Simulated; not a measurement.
# LiCuO2: parallel and opposed starts

Aim: find out whether LiCuO2 carries moments, and which collinear order costs least.

Method: PBEsol with U = 6 eV on Cu d; plane-wave spin-polarised DFT, collinear, default PAW files, self-consistent single point.

### 1. The starting structure

It takes space group P3m1 (No. 156, trigonal). Conventional cell: a = 2.968 Å, b = 2.968 Å, c = 5.090 Å, α = 90.00°, β = 90.00°, γ = 120.00°. Nearest to Li lie 4 O at 1.89 to 2.00 Å. Cu has 6 O at 1.99 to 2.07 Å nearest. O has 3 Li at 2.00 Å and 3 Cu at 2.07 Å nearest. O has 1 Li at 1.89 Å and 3 Cu at 1.99 Å nearest. Farther neighbours and most contacts between anions are not listed.

### 2. Run 1 (ferro +)

A self-consistent run from these starting moments shows which magnetic state they lead to.

All moments start parallel, the simplest order.

The input, input.yaml:

```yaml
crystal:
  lattice:
    - [2.9684615651, 0.0, 0.0]
    - [-1.4842307826, 2.5707631255, 0.0]
    - [0.0, 0.0, 5.09045]
  atoms:
    - { symbol: Li, position: [0.0, 0.0, 0.596475] }
    - { symbol: Cu, position: [0.33333333, 0.66666667, 0.027457], spin: 1.0 }
    - { symbol: O, position: [0.66666667, 0.33333333, 0.799763] }
    - { symbol: O, position: [0.0, 0.0, 0.225305] }
magnetization:
  spin_polarized: true
kpoints:
  mp_grid: { grid: [10, 10, 6] }
hamiltonian:
  xc: pbesol
  hubbard: { sites: [{ species: Cu, l: d, u_eff: 6.0 }] }
scf:
  occupations: { method: fermi_dirac, width: 0.1 }
checkpoint:
  write: ground.run
  compress: false
  write_wavefunctions: false
  write_every: 100000
output:
  write_density: true
  write_potential: true
  elf: true
  volumetric_format: npy
```

Run with:

```console
$ dft run input.yaml --threads 2 --pin off --max-ram 5120MiB --backend cpu --events-out ev --progress --plain --runs-dir out
```

Numbers of over 12 decimals in the logs are rounded to 6 here.

Log:

```text
Li: projections on atomic orbitals take those of the free atom 1s2 2s1, of charge +0.00 (hamiltonian.pseudopotentials.projection_atoms); the dataset's partial waves leave at most 8.9e-11 of an orbital's norm unspanned inside its sphere
Cu: projections on atomic orbitals take those of the free atom [Ne] 3s2 3p6 3d10 4s1, of charge +0.00 (hamiltonian.pseudopotentials.projection_atoms); the dataset's partial waves leave at most 2.0e-6 of an orbital's norm unspanned inside its sphere
O: projections on atomic orbitals take those of the free atom [He] 2s2 2p4, of charge +0.00 (hamiltonian.pseudopotentials.projection_atoms); the dataset's partial waves leave at most 1.9e-8 of an orbital's norm unspanned inside its sphere
Engine: dft, aarch64-unknown-linux-gnu
Pseudopotentials: kind: paw
Pseudopotential: Li, paw, valence charge 3, recommended cutoff 420 eV (normal), Li.paw
Pseudopotential: Cu, paw, valence charge 19, recommended cutoff 420 eV (normal), Cu.paw
Pseudopotential: O, paw, valence charge 6, recommended cutoff 420 eV (normal), O.paw
Functional definition: PBEsol
  exchange = pbesol_x
  correlation = pbesol_c
Crystal: 4 atoms, lattice volume = 38.846 Å³
Basis set: ecut = 420 eV, 749 PW (Γ)
Bands: 22, of which v1, the nominal top of the filled ones, is band 17 counted from 1 (16 counted from 0)
Symmetry: 6 space group operations
Space group: P3m1 (ITA 156), of the structure as read, at distance tolerance 3.4e-5 Å
Magnetic group: BNS 156.49 (UNI 1279), of the structure as read, at distance tolerance 3.4e-5 Å
k-points: 72 of 600 (time reversal used)
Non-local potential: Li, projectors of the file, l = 0: 3, l = 1: 2, l = 2: 1
Non-local potential: Cu, projectors of the file, l = 0: 3, l = 1: 2, l = 2: 3, l = 3: 1
Non-local potential: O, projectors of the file, l = 0: 2, l = 1: 2, l = 2: 1
PAW form: soft (Blöchl's): semilocal exchange-correlation on the pseudo side does not see the compensation charge
PAW frozen core: Cu, regenerated for the run's functional, and the local potential with it (the file was generated under x = pbe(κ = 0.804, μ = 0.219515), c = pbe(β = 0.066725))
PAW frozen core: O, regenerated for the run's functional, and the local potential with it (the file was generated under x = pbe(κ = 0.804, μ = 0.219515), c = pbe(β = 0.066725))
PAW one-centre angular grid: Li, 110 points (default); XC on 64 Gauss nodes
PAW one-centre angular grid: Cu, 590 points (default); XC on 64 Gauss nodes
PAW one-centre angular grid: O, 110 points (default); XC on 64 Gauss nodes
Initial density: superposition of atomic densities (chi_scale 0.1, normalization cell, long waves kept (reshape's long-wave potential 0.15 eV rms))
Starting moments: Σ|m| = 1 μB on 1 of 4 sites
Initial wavefunctions: pseudopotential atomic-orbital guess
Functional: x = pbesol(κ = 0.804, μ = 0.123457), c = pbesol(β = 0.046)
SCF iter   1: F=—  HF=-7911.469247 eV  |F-HF|=—  |Δ(HF+E_count)|=         —  Δρ=1.48e-1 (↑5.68e-2 ↓1.48e-1)  dr2=1.14e1  dr2_m=1.70e0  M=0.261 μB ∫|m|=0.269 μB  β_m=0.30  ethr=3.10e-3  ⟨swp⟩=4.6  Hψ=11866  notcnv=0
preconditioner: auto → Kerker (q_TF=auto, 2.668 Å⁻¹)  [metal: Δε(μ)=0.019 eV  Ē_g=14.592 eV  σ=0.100 eV  W_gap=0.05  n_scr=10 (ndim 8)  ℏωp=29.2 eV  f_vac=0.000  D(μ)=2.40/eV (n_scr^D=22)]
spin=Collinear: Kerker preconditioning applied to the charge; magnetization (m = ρ↑ − ρ↓) channel mixes plain (no charge-response kernel on spin).
SCF iter   2: F=—  HF=-7910.218603 eV  |F-HF|=—  |Δ(HF+E_count)|=    1.25e0  Δρ=4.14e-2 (↑4.14e-2 ↓3.52e-2)  dr2=6.19e-1  dr2_m=2.97e-1  M=0.825 μB ∫|m|=0.828 μB  β_m=0.30  ethr=3.10e-3  ⟨swp⟩=2.1  Hψ=7353  notcnv=0
SCF iter   3: F=—  HF=-7910.293654 eV  |F-HF|=—  |Δ(HF+E_count)|=   7.51e-2  Δρ=2.51e-2 (↑2.33e-2 ↓2.51e-2)  dr2=2.55e-1  dr2_m=1.56e-1  M=0.953 μB ∫|m|=0.959 μB  β_m=0.30  ethr=1.82e-3  ⟨swp⟩=2.0  Hψ=6260  notcnv=0
SCF iter   4: F=—  HF=-7910.441110 eV  |F-HF|=—  |Δ(HF+E_count)|=   1.47e-1  Δρ=2.07e-2 (↑2.07e-2 ↓1.96e-2)  dr2=1.78e-1  dr2_m=1.07e-1  M=1.204 μB ∫|m|=1.212 μB  β_m=1.00  ethr=7.50e-4  ⟨swp⟩=2.0  Hψ=5164  notcnv=0
SCF iter   5: F=—  HF=-7910.623758 eV  |F-HF|=—  |Δ(HF+E_count)|=   1.83e-1  Δρ=1.72e-2 (↑1.63e-2 ↓1.72e-2)  dr2=2.51e-2  dr2_m=8.81e-2  M=1.562 μB ∫|m|=1.586 μB  β_m=1.00  ethr=5.23e-4  ⟨swp⟩=2.1  Hψ=6468  notcnv=0
SCF iter   6: F=—  HF=-7910.682760 eV  |F-HF|=—  |Δ(HF+E_count)|=   5.90e-2  Δρ=2.40e-2 (↑1.10e-2 ↓2.40e-2)  dr2=1.47e-1  dr2_m=8.43e-2  M=1.817 μB ∫|m|=1.854 μB  β_m=1.00  ethr=7.38e-5  ⟨swp⟩=2.0  Hψ=7006  notcnv=0
SCF iter   7: F=—  HF=-7910.727408 eV  |F-HF|=—  |Δ(HF+E_count)|=   4.46e-2  Δρ=2.76e-2 (↑7.15e-3 ↓2.76e-2)  dr2=3.08e-1  dr2_m=4.06e-2  M=1.833 μB ∫|m|=1.882 μB  β_m=0.30  ethr=7.38e-5  ⟨swp⟩=2.0  Hψ=6547  notcnv=0
SCF iter   8: F=—  HF=-7910.781722 eV  |F-HF|=—  |Δ(HF+E_count)|=   5.43e-2  Δρ=1.02e-2 (↑6.13e-3 ↓1.02e-2)  dr2=5.00e-2  dr2_m=8.15e-3  M=1.894 μB ∫|m|=1.946 μB  β_m=0.30  ethr=7.38e-5  ⟨swp⟩=2.0  Hψ=6754  notcnv=0
SCF iter   9: F=—  HF=-7910.810087 eV  |F-HF|=—  |Δ(HF+E_count)|=   2.84e-2  Δρ=6.58e-3 (↑6.58e-3 ↓3.88e-3)  dr2=7.14e-3  dr2_m=7.34e-3  M=1.930 μB ∫|m|=1.986 μB  β_m=1.00  ethr=7.38e-5  ⟨swp⟩=1.0  Hψ=3176  notcnv=0
SCF iter  10: F=—  HF=-7910.828334 eV  |F-HF|=—  |Δ(HF+E_count)|=   1.82e-2  Δρ=3.49e-3 (↑3.49e-3 ↓1.59e-3)  dr2=3.64e-3  dr2_m=1.12e-3  M=1.952 μB ∫|m|=2.017 μB  β_m=1.00  ethr=2.10e-5  ⟨swp⟩=2.0  Hψ=4768  notcnv=0
[...]
spin-set hold released at iteration 18 (site moments' squared step at or under half its running peak, from the soft ceiling on): the magnetisation degrees of freedom join the quasi-Newton model from the next iteration; the mixer history was flushed
[...]
SCF iter  20: F=—  HF=-7910.868036 eV  |F-HF|=—  |Δ(HF+E_count)|=   1.97e-3  Δρ=5.67e-3 (↑5.67e-3 ↓4.15e-3)  dr2=6.45e-3  dr2_m=7.98e-3  M=1.986 μB ∫|m|=2.057 μB  β_m=0.44  ethr=1.46e-6  ⟨swp⟩=2.0  Hψ=6784  notcnv=0
SCF iter  21: F=—  HF=-7910.870050 eV  |F-HF|=—  |Δ(HF+E_count)|=   2.01e-3  Δρ=6.98e-3 (↑1.79e-3 ↓6.98e-3)  dr2=6.36e-3  dr2_m=6.53e-3  M=1.984 μB ∫|m|=2.057 μB  β_m=0.75  ethr=1.46e-6  ⟨swp⟩=2.0  Hψ=5545  notcnv=0
SCF iter  22: F=—  HF=-7910.871454 eV  |F-HF|=—  |Δ(HF+E_count)|=   1.40e-3  Δρ=2.33e-3 (↑4.52e-4 ↓2.33e-3)  dr2=2.11e-3  dr2_m=4.75e-4  M=1.983 μB ∫|m|=2.059 μB  β_m=0.76  ethr=1.46e-6  ⟨swp⟩=2.0  Hψ=5763  notcnv=0
SCF iter  23: F=—  HF=-7910.871178 eV  |F-HF|=—  |Δ(HF+E_count)|=   2.76e-4  Δρ=5.03e-4 (↑2.23e-4 ↓5.03e-4)  dr2=1.53e-4  dr2_m=1.33e-5  M=1.984 μB ∫|m|=2.060 μB  β_m=0.72  ethr=1.46e-6  ⟨swp⟩=2.1  Hψ=4881  notcnv=0
SCF iter  24: F=—  HF=-7910.871212 eV  |F-HF|=—  |Δ(HF+E_count)|=   3.39e-5  Δρ=2.84e-4 (↑1.28e-4 ↓2.84e-4)  dr2=4.18e-5  dr2_m=4.75e-6  M=1.984 μB ∫|m|=2.060 μB  β_m=0.70  ethr=4.51e-7  ⟨swp⟩=2.3  Hψ=4162  notcnv=0
SCF iter  25: F=—  HF=-7910.871218 eV  |F-HF|=—  |Δ(HF+E_count)|=   6.77e-6  Δρ=3.76e-5 (↑3.44e-5 ↓3.76e-5)  dr2=1.40e-6  dr2_m=2.44e-7  M=1.984 μB ∫|m|=2.061 μB  β_m=0.85  ethr=1.23e-7  ⟨swp⟩=2.5  Hψ=4503  notcnv=0
SCF iter  26: F=—  HF=-7910.871219 eV  |F-HF|=—  |Δ(HF+E_count)|=   4.83e-7  Δρ=1.33e-5 (↑1.33e-5 ↓1.26e-5)  dr2=5.12e-7  dr2_m=1.73e-8  M=1.984 μB ∫|m|=2.061 μB  β_m=0.93  ethr=4.10e-9  ⟨swp⟩=1.8  Hψ=3702  notcnv=0
SCF iter  27: F=—  HF=-7910.871219 eV  |F-HF|=—  |Δ(HF+E_count)|=   1.57e-7  Δρ=2.19e-5 (↑4.04e-6 ↓2.19e-5)  dr2=2.54e-7  dr2_m=4.04e-8  M=1.984 μB ∫|m|=2.061 μB  β_m=0.96  ethr=1.51e-9  ⟨swp⟩=2.1  Hψ=4422  notcnv=0
SCF iter  28: F=—  HF=-7910.871219 eV  |F-HF|=—  |Δ(HF+E_count)|=   1.64e-8  Δρ=1.50e-5 (↑3.03e-6 ↓1.50e-5)  dr2=1.21e-7  dr2_m=1.34e-8  M=1.984 μB ∫|m|=2.061 μB  β_m=0.83  ethr=7.46e-10  ⟨swp⟩=1.2  Hψ=3219  notcnv=0
SCF iter  29: F=-7910.871219 eV  HF=-7910.871219 eV  |F-HF|=3.77e-8  |Δ(HF+E_count)|=   1.14e-8  Δρ=8.81e-6 (↑1.40e-6 ↓8.81e-6)  dr2=2.61e-8  dr2_m=5.27e-9  M=1.984 μB ∫|m|=2.061 μB  ethr=2.94e-10  ⟨swp⟩=2.4  Hψ=6932  notcnv=0
SCF 1 converged in 29 iterations: F = -7910.871219 eV  dr2 = 2.61e-8
  greatest PAW one-centre occupation: 1.000 electrons in one spin orbital (limit 2), on the Cu atom at site 1 (counted from 0), in its partial waves of l = 0
SCF converged after 29 iterations
Magnetization: 1.9840 μB (17.9920 up, 16.0080 down)
Absolute magnetization: 2.0580 μB (∫|ρ↑−ρ↓|, with the PAW one-centre terms)
Spin contamination: 0.0049 ħ² per cell (⟨S²⟩ above its minimum at these occupations)
Per-site moments (μB) at R_I (Å): [(0.010671, 0.779387), (0.828343, 0.819991), (0.441062, 0.825837), (0.586043, 0.779387)]
Free energy (F): -7910.871219 eV
Harris-Foulkes:  -7910.871219 eV  (|F-HF|=3.77e-8)
Internal energy: -7910.863303 eV  (E = F + TS)
E sigma→0 (E₀):  -7910.867261 eV
Entropy (-TS):   -0.007916 eV (-1.979 meV/atom)
Fermi energy:    7.050326 eV
--- Per-component energies (eV) ---
  E_band       = -632.361767
  E_kinetic    = 664.647835
  E_local      = -6715.207019  (includes V_loc(G=0)·N_el)
  E_nonlocal   = 449.967145
  E_hartree    = 2912.490572
  E_xc         = -244.027377
  E_vxc        = -314.413389  (∫ρ·V_xc dr)
  E_hubbard    = 1.488065  (on-site DFT+U / exact-exchange correction)
  E_vhub       = -24.713121  (the Hubbard potential's part of the band-sum identity)
  E_paw        = -1942.700107  (= ΣΔE_a)
  E_vpaw       = -517.615855  (= ΣTr[D̂ρ^β])
  E_aug_tail   = 0.005089  (compensation charges beyond the density's cutoff)
  E_ewald      = -3037.804284
  E_core_change = 0.276778  (= ΣΔE_core)
  E_smearing   = -0.007916  (= −TS)
  E_closure    = -0.000000  (closes the sum)
  Σ components = -7910.871219   (vs F -7910.871219, Δ=0.00e0)
--- Band table (eV; the first three rows and the last of 144) ---
  k-point 0 ↑: bands = [... 13 lower, 5.3892, 5.6271, 5.6271, 6.7490, 6.7490, 11.3574, 15.1270, 17.6041, ... 1 higher]
  k-point 1 ↑: bands = [... 13 lower, 5.1954, 5.6105, 5.6105, 6.7687, 6.7687, 11.6449, 14.8717, 17.6019, ... 1 higher]
  k-point 2 ↑: bands = [... 13 lower, 4.7632, 5.5778, 5.5778, 6.8052, 6.8052, 12.3543, 14.2341, 17.5570, ... 1 higher]
  k-point 71 ↓: bands = [... 13 lower, 4.1991, 4.5917, 5.0502, 7.6380, 8.1166, 15.6246, 17.3310, 18.0959, ... 1 higher]
Occupation matrices written to <dir>
```

Elapsed: 18 s, on 2 threads of Arm Neoverse V1, shared host; peak memory 0.45 GiB.

The column dr2 measures how far the density is from self-consistency, as an energy; F and HF (Harris–Foulkes) agree once it is small.

Site moment by atom:

```csv
atom,site moment (μB)
Li1,0.011
Cu2,0.828
O3,0.441
O4,0.586
```

The run ends ferromagnetic, with moments up to 0.828 μB.

Spin density in the ac plane at fractional y = 0.000, with atoms of Li and O within 0.2 Å of it.

Values in e/Å³, 24 rows by 15 columns, each cell a mean:
```
0.0 0.0 0.0 0.0 0.0 0.0 0.0 0.0 0.0 0.0 0.0 0.0 0.0 0.0 0.0
0.0 0.0 0.0 0.0 0.0 0.0 0.0 0.0 0.0 0.0 0.0 0.0 0.0 0.0 0.0
0.0 0.0 0.0 0.0 0.0 0.0 0.0 0.0 0.0 0.0 0.0 0.0 0.0 0.0 0.0
0.0 0.0 0.0 0.0 0.0 0.0 0.0 0.0 0.0 0.0 0.0 0.0 0.0 0.0 0.0
0.0 0.0 0.0 0.0 0.0 0.0 0.0 0.0 0.0 0.0 0.0 0.0 0.0 0.0 0.0
0.0 0.0 0.0 0.0 0.0 0.0 0.0 0.0 0.0 0.0 0.0 0.0 0.0 0.0 0.0
0.0 0.0 0.0 0.0 0.0 0.0 0.0 0.0 0.0 0.0 0.0 0.0 0.0 0.0 0.0
0.0 0.0 0.0 0.0 0.0 0.0 0.0 0.0 0.0 0.0 0.0 0.0 0.0 0.0 0.0
0.0 0.0 0.0 0.0 0.0 0.0 0.0 0.0 0.0 0.0 0.0 0.0 0.0 0.0 0.0
0.0 0.0 0.0 0.0 0.0 0.0 0.0 0.0 0.0 0.0 0.0 0.0 0.0 0.0 0.0
0.0 0.0 0.0 0.0 0.0 0.0 0.0 0.0 0.0 0.0 0.0 0.0 0.0 0.0 0.0
0.0 0.0 0.0 0.0 0.0 0.0 0.0 0.0 0.0 0.0 0.0 0.0 0.0 0.0 0.0
0.0 0.0 0.0 0.0 0.0 0.0 0.0 0.0 0.0 0.0 0.0 0.0 0.0 0.0 0.0
0.0 0.0 0.0 0.0 0.0 0.0 0.0 0.0 0.0 0.0 0.0 0.0 0.0 0.0 0.0
0.1 0.1 0.0 0.0 0.0 0.0 0.0 0.0 0.0 0.0 0.0 0.0 0.0 0.0 0.1
0.2 0.2 0.1 0.1 0.0 0.0 0.0 0.0 0.0 0.0 0.0 0.0 0.1 0.1 0.2
0.4 0.4 0.3 0.1 0.1 0.0 0.0 0.0 0.0 0.0 0.0 0.1 0.1 0.3 0.4
0.7 0.7 0.5 0.2 0.1 0.0 0.0 0.0 0.0 0.0 0.0 0.1 0.2 0.5 0.7
1.0 0.9 0.6 0.2 0.1 0.0 0.0 0.0 0.0 0.0 0.0 0.1 0.2 0.6 0.9
0.9 0.7 0.4 0.1 0.0 0.0 0.0 0.0 0.0 0.0 0.0 0.0 0.1 0.4 0.7
0.4 0.4 0.2 0.1 0.0 0.0 0.0 0.0 0.0 0.0 0.0 0.0 0.1 0.2 0.4
0.1 0.1 0.1 0.0 0.0 0.0 0.0 0.0 0.0 0.0 0.0 0.0 0.0 0.1 0.1
0.0 0.0 0.0 0.0 0.0 0.0 0.0 0.0 0.0 0.0 0.0 0.0 0.0 0.0 0.0
0.0 0.0 0.0 0.0 0.0 0.0 0.0 0.0 0.0 0.0 0.0 0.0 0.0 0.0 0.0
```
Columns run along a (3.0 Å), rows up along c (5.1 Å). Atoms in or near the plane, at fractional coordinates: Li at (0.00, 0.60), O at (0.00, 0.23).

Valence density in the ac plane at fractional y = 0.000, with atoms of Li and O within 0.2 Å of it. It is the smooth field of the valence electrons, not physical close to the nuclei.

Ten even steps from '_' (0.0 e/Å³) to '@' (8.8 e/Å³):
```
______________________________
______________________________
______________________________
______________________________
______________________________
______________________________
______________________________
..____________________________
++--..____________________..--
@@##::____________________::##
@@##::____________________::##
++--..____________________..--
..____________________________
______________________________
______________________________
______________________________
::....____________________....
====::..________________..::==
##**==..________________..==**
%%##==::________________::==##
##**==..________________..==**
++==::..________________..::==
::::..____________________..::
______________________________
______________________________
______________________________
```
Columns run along a (3.0 Å), rows up along c (5.1 Å). Atoms in or near the plane, at fractional coordinates: Li at (0.00, 0.60), O at (0.00, 0.23).

ELF in the ac plane at fractional y = 0.000, with atoms of Li and O within 0.2 Å of it. It is the smooth field of the valence electrons, not physical close to the nuclei.

Values, 24 rows by 15 columns, each cell a mean:
```
0.1 0.1 0.1 0.1 0.1 0.1 0.1 0.1 0.1 0.1 0.1 0.1 0.1 0.1 0.1
0.0 0.1 0.1 0.1 0.1 0.2 0.2 0.2 0.2 0.2 0.2 0.1 0.1 0.1 0.1
0.0 0.0 0.1 0.1 0.2 0.3 0.3 0.4 0.4 0.3 0.3 0.2 0.1 0.1 0.0
0.0 0.0 0.1 0.1 0.3 0.4 0.5 0.6 0.6 0.5 0.4 0.3 0.1 0.1 0.0
0.0 0.0 0.1 0.2 0.3 0.5 0.6 0.7 0.7 0.6 0.5 0.3 0.2 0.1 0.0
0.0 0.0 0.0 0.1 0.3 0.5 0.6 0.7 0.7 0.6 0.5 0.3 0.1 0.0 0.0
0.3 0.2 0.0 0.0 0.2 0.4 0.6 0.6 0.6 0.6 0.4 0.2 0.0 0.0 0.2
0.8 0.7 0.3 0.0 0.1 0.3 0.5 0.5 0.5 0.5 0.3 0.1 0.0 0.3 0.7
0.9 1.0 0.7 0.1 0.0 0.1 0.3 0.4 0.4 0.3 0.1 0.0 0.1 0.7 1.0
1.0 1.0 0.9 0.2 0.0 0.1 0.1 0.2 0.2 0.1 0.0 0.0 0.2 0.9 1.0
0.9 0.9 0.6 0.1 0.0 0.0 0.1 0.1 0.1 0.1 0.0 0.0 0.1 0.6 0.9
0.4 0.3 0.1 0.0 0.0 0.0 0.0 0.0 0.0 0.0 0.0 0.0 0.0 0.1 0.3
0.0 0.0 0.1 0.1 0.1 0.0 0.0 0.0 0.0 0.0 0.0 0.1 0.1 0.1 0.0
0.5 0.5 0.5 0.4 0.3 0.1 0.0 0.0 0.0 0.0 0.1 0.3 0.4 0.5 0.5
0.8 0.8 0.8 0.7 0.5 0.3 0.1 0.0 0.0 0.1 0.3 0.5 0.7 0.8 0.8
0.9 0.9 0.8 0.8 0.6 0.4 0.1 0.0 0.0 0.1 0.4 0.6 0.8 0.8 0.9
0.7 0.8 0.8 0.8 0.7 0.4 0.2 0.1 0.1 0.2 0.4 0.7 0.8 0.8 0.8
0.4 0.6 0.8 0.8 0.7 0.4 0.2 0.1 0.1 0.2 0.4 0.7 0.8 0.8 0.6
0.3 0.5 0.7 0.8 0.7 0.4 0.2 0.1 0.1 0.2 0.4 0.7 0.8 0.7 0.5
0.6 0.7 0.8 0.8 0.6 0.3 0.1 0.1 0.1 0.1 0.3 0.6 0.8 0.8 0.7
0.7 0.8 0.8 0.7 0.4 0.2 0.1 0.1 0.1 0.1 0.2 0.4 0.7 0.8 0.8
0.7 0.7 0.6 0.5 0.2 0.1 0.1 0.2 0.2 0.1 0.1 0.2 0.5 0.6 0.7
0.5 0.5 0.4 0.2 0.1 0.1 0.1 0.2 0.2 0.1 0.1 0.1 0.2 0.4 0.5
0.2 0.2 0.1 0.1 0.1 0.1 0.1 0.1 0.1 0.1 0.1 0.1 0.1 0.1 0.2
```
Columns run along a (3.0 Å), rows up along c (5.1 Å). Atoms in or near the plane, at fractional coordinates: Li at (0.00, 0.60), O at (0.00, 0.23).

(Part 1 of 2 ends here.)

[Logs and program files are shortened in this print: banners, set-up blocks, solver, clock and traceback lines can be left out without a mark of their own.]

[Logs are printed without paths, hosts, clocks, repeated set-up lines and the standing remarks that a program may print on its own settings, such as how far it seeks lower states.]

[Hosts, paths, dates, database ids (printed as entryN), source tags and the programs' standing remarks are cut or masked in the printed files.]

[Where a cell is said to come from a database of computed structures, the database is the Materials Project.]
